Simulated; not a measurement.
# MnO2: parallel and opposed starts, part 2 of 2

Does MnO2 prefer parallel or opposed moments?

Plane-wave spin-polarised DFT; first run at PBEsol with U = 4 eV on Mn d; each input names its own settings.

So far, largest site moment (μB): step 2 (start 1: ferro +) 2.77; step 3 (start 2: antiferro q=(0,0,1/2) +−) 2.67.

### Step 4. Run 3 (antiferro q=(0,1/2,1/2) +−)

Level of this step: PBEsol with U = 4 eV on Mn d; plane-wave spin-polarised DFT, collinear, PAW, self-consistent single point; PAW set soft_1.

The density is converged from the given moments; the state reached depends on that start.

The shells start from the occupation matrices of the lowest run so far, in the hope that the orders share one orbital state.

The cell is doubled to 6 atoms to hold this order.

This run holds the same structure in another cell (b 4.872 → 9.743 Å, c 9.743 → 9.315 Å, α 34.1 → 17.1°, β 34.1 → 30.0°).

Contents of input.yaml:

```yaml
crystal:
  lattice:
    - [1.4284348394, 0.824707239, 4.5839315268]
    - [-2.8568696788, 1.649414478, 9.1678630536]
    - [-1.4284348394, -0.8247072391, 9.1678630536]
  atoms:
    - { symbol: Mn, position: [0.0, 0.0, 0.0], spin: 4.5 }
    - { symbol: Mn, position: [0.0, 0.5, 0.0], spin: -4.5 }
    - { symbol: O, position: [0.26436449, 0.0, 0.26436449] }
    - { symbol: O, position: [0.26436449, 0.5, 0.26436449] }
    - { symbol: O, position: [0.73563551, 0.0, 0.73563551] }
    - { symbol: O, position: [0.73563551, 0.5, 0.73563551] }
magnetization:
  spin_polarized: true
kpoints:
  mp_grid: { grid: [12, 6, 12] }
hamiltonian:
  xc: pbesol
  hubbard:
    occupation_matrices:
      a0_more:
        matrix:
          - [0.9918, 0.0, 0.0, 0.0, 0.0]
          - [0.0, 0.7439, 0.0, 0.0, 0.2105]
          - [0.0, 0.0, 0.7439, 0.2105, 0.0]
          - [0.0, 0.0, 0.2105, 0.815, 0.0]
          - [0.0, 0.2105, 0.0, 0.0, 0.815]
      a0_less:
        matrix:
          - [0.0994, 0.0, 0.0, 0.0, 0.0]
          - [0.0, 0.2218, 0.0, 0.0, -0.106]
          - [0.0, 0.0, 0.2218, -0.106, 0.0]
          - [0.0, 0.0, -0.106, 0.2053, 0.0]
          - [0.0, -0.106, 0.0, 0.0, 0.2053]
    sites:
      - { site: 0, l: d, u_eff: 4.0, starting_ns: [{ spin: up, occupation_matrix: a0_more }, { spin: down, occupation_matrix: a0_less }] }
      - { site: 1, l: d, u_eff: 4.0, starting_ns: [{ spin: up, occupation_matrix: a0_less }, { spin: down, occupation_matrix: a0_more }] }
    projectors: ortho-atomic
  pseudopotentials: { kind: paw, paw: { folder: soft_1 }, xc_functional: pbe }
scf:
  occupations: { method: fermi_dirac, width: 0.05 }
  lower_state_search: "off"
checkpoint:
  write: ground.run
  compress: false
  write_wavefunctions: false
  write_every: 100000
```

The run is started by

```bash
$ dft run input.yaml --threads 4 --pin off --max-ram 8192MiB --backend cpu --events-out ev --progress --plain --runs-dir out
```

Numbers of over 12 decimals in the logs are rounded to 6 here.

The program printed:

```text
[...]
Crystal: 6 atoms, lattice volume = 64.801 Å³
Basis set: ecut = 420 eV, 1291 PW (Γ), FFT grids on a1, a2−a3, −2a1+a3
Bands: 38, of which v1, the nominal top of the filled ones, is band 27 counted from 1 (26 counted from 0)
Symmetry: 4 space group operations
[...]
k-points: 260 of 864
[...]
Starting moments: Σ|m| = 9 μB on 2 of 6 sites
[...]
Free energy (F): -9975.338143 eV
[...]
Internal energy: -9975.338143 eV  (E = F + TS)
E sigma→0 (E₀):  -9975.338143 eV
Fermi energy:    8.110454 eV
[...]
--- Specified on-site occupations, and those of the state reported ---
  electrons in the specified blocks: 10.1264 specified, 10.1412 found
[...]
Occupation matrices written to <dir>
[key lines of the parts left out:]
SCF converged after 13 iterations
Magnetization: 0.0000 μB (27.0000 up, 27.0000 down)
```

Wall time 11 s (4 threads of Intel Xeon Platinum 8259CL at 2.50GHz (Skylake/Cascade Lake), shared host); peak memory 1.1 GiB; 40 s of CPU time.

Site moment by atom:

| atom | site moment (μB) |
| --- | --- |
| Mn1 | 2.67 |
| Mn2 | -2.67 |
| O3 | 0.03 |
| O4 | -0.03 |
| O5 | 0.03 |
| O6 | -0.03 |

The run ends antiferromagnetic, with moments up to 2.67 μB, 19.5 meV an atom above the first run in free energy.

### Step 5. Start 4: antiferro q=(1/2,1/2,1/2) +−

To compare like with like, the orbital state of the lowest run so far is carried over.

The cell is doubled to 6 atoms to hold this order.

This run holds the same structure in another cell (a 4.872 → 9.743 Å, b 9.743 → 9.315 Å, α 17.1 → 17.6°, β 30.0 → 17.1°, γ 34.1 → 17.1°).

input.yaml, the sections that differ from step 4:

```yaml
crystal:
  lattice:
    - [2.8568696788, 1.649414478, 9.1678630536]
    - [0.0, 1.649414478, 9.1678630536]
    - [1.4284348394, -0.8247072391, 9.1678630536]
  atoms:
    - { symbol: Mn, position: [0.0, 0.0, 0.0], spin: 4.5 }
    - { symbol: Mn, position: [0.5, 0.0, 0.0], spin: -4.5 }
    - { symbol: O, position: [0.867817755, 0.26436449, 0.26436449] }
    - { symbol: O, position: [0.367817755, 0.26436449, 0.26436449] }
    - { symbol: O, position: [0.632182245, 0.73563551, 0.73563551] }
    - { symbol: O, position: [0.132182245, 0.73563551, 0.73563551] }
kpoints:
  mp_grid: { grid: [6, 12, 12] }
# magnetization, hamiltonian, scf, checkpoint: as in step 4
```

The program printed:

```text
[...]
Crystal: 6 atoms, lattice volume = 64.801 Å³
Basis set: ecut = 420 eV, 1279 PW (Γ), FFT grids on a1−a3, a2−a3, a3
Bands: 38, of which v1, the nominal top of the filled ones, is band 27 counted from 1 (26 counted from 0)
Symmetry: 12 space group operations
[...]
k-points: 98 of 864
[...]
Starting moments: Σ|m| = 9 μB on 2 of 6 sites
[...]
Free energy (F): -9975.454940 eV
[...]
Internal energy: -9975.454940 eV  (E = F + TS)
E sigma→0 (E₀):  -9975.454940 eV
Fermi energy:    8.225416 eV
[...]
--- Specified on-site occupations, and those of the state reported ---
  electrons in the specified blocks: 10.1264 specified, 10.1263 found
[...]
Occupation matrices written to <dir>
[key lines of the parts left out:]
SCF converged after 19 iterations
Magnetization: 0.0000 μB (27.0000 up, 27.0000 down)
```

Elapsed: 5.8 s, on 4 threads; peak memory 0.68 GiB.

The run ends antiferromagnetic, with moments up to 2.76 μB, 0.0587 meV an atom above the first run in free energy.

### Step 6. The states side by side

Lowest of the starts tried; no proof of the ground state. Ranking, by row:

| typed order | final state | order kept | energy over the lowest (meV an atom) | energy (meV a magnetic atom) | largest moment (μB) | net moment (μB a cell) | atoms |
| --- | --- | --- | --- | --- | --- | --- | --- |
| ferro + | ferromagnetic | yes | 0 | 0 | 2.765 | 3 | 3 |
| antiferro q=(1/2,1/2,1/2) +- | antiferromagnetic | yes | 0.059 | 0.176 | 2.765 | 0 | 6 |
| antiferro q=(0,0,1/2) +- | antiferromagnetic | yes | 19.22 | 57.67 | 2.674 | 0 | 6 |
| antiferro q=(0,1/2,1/2) +- | antiferromagnetic | yes | 19.52 | 58.58 | 2.673 | 0 | 6 |

### Step 7. Check by the couplings

Couplings from a run on the lowest state (constrained moments), for some of the shells:

```
 pair  distance (Å)  mean J (meV)  range within the shell (meV)
Mn–Mn          2.86          7.19                             0
Mn–Mn          4.87        0.0105                             0
Mn–Mn          4.95         0.116                             0
Mn–Mn          5.65       -0.0569                             0
Mn–Mn          5.71        -0.658                             0
Mn–Mn          6.33        0.0304                             0
Mn–Mn          7.51        9.3e-4                             0
Mn–Mn          7.56        0.0160                             0
```

With E = −Σ J e·e over ordered pairs, summed pair by pair out to 11.65 Å, the orders cost (meV a magnetic atom):

| typed order | self-consistent | from the couplings |
| --- | --- | --- |
| ferro + | 0.0 | 0.0 |
| antiferro q=(1/2,1/2,1/2) +- | 0.2 | 0.2 |
| antiferro q=(0,0,1/2) +- | 57.7 | 58.2 |
| antiferro q=(0,1/2,1/2) +- | 58.6 | 59.1 |

### Step 8. Results

| Quantity | Value |
| --- | --- |
| lowest state found | ferromagnetic (typed ferro +) |
| largest site moment in that state | 2.77 μB |
| net moment a cell in that state | 3 μB |
| next state | antiferromagnetic, 0.176 meV a magnetic atom higher |

**Reading.** Of the runs that finished, the ferromagnetic state from the start «ferro +» lies lowest, with moments up to 2.77 μB, 0.18 meV a magnetic atom below the next, an antiferromagnetic state. The two lowest states lie so close that the mesh, the functional or spin–orbit coupling could swap them. The moments on Mn change by no more than 4 % between the orders, so they keep their size. The couplings rank the orders as the self-consistent runs do; the largest miss is 0.573 meV, on an order at 58.6 meV.

**Limits.** Only the starts of this study were tried; further patterns, canted and longer-period orders are not in the ranking. The cell is a computed entry of a database, at its computed volume; whether it is the phase that this substance takes at low temperature was not checked, so the results belong to this structure alone.

[Logs and program files are shortened in this print: banners, set-up blocks, solver, clock and traceback lines can be left out without a mark of their own.]

[Logs are printed without paths, hosts, clocks, repeated set-up lines and the standing remarks that a program may print on its own settings, such as how far it seeks lower states.]

[Hosts, paths, dates, database ids (printed as entryN), source tags and the programs' standing remarks are cut or masked in the printed files.]

[Where a cell is said to come from a database of computed structures, the database is the Materials Project.]
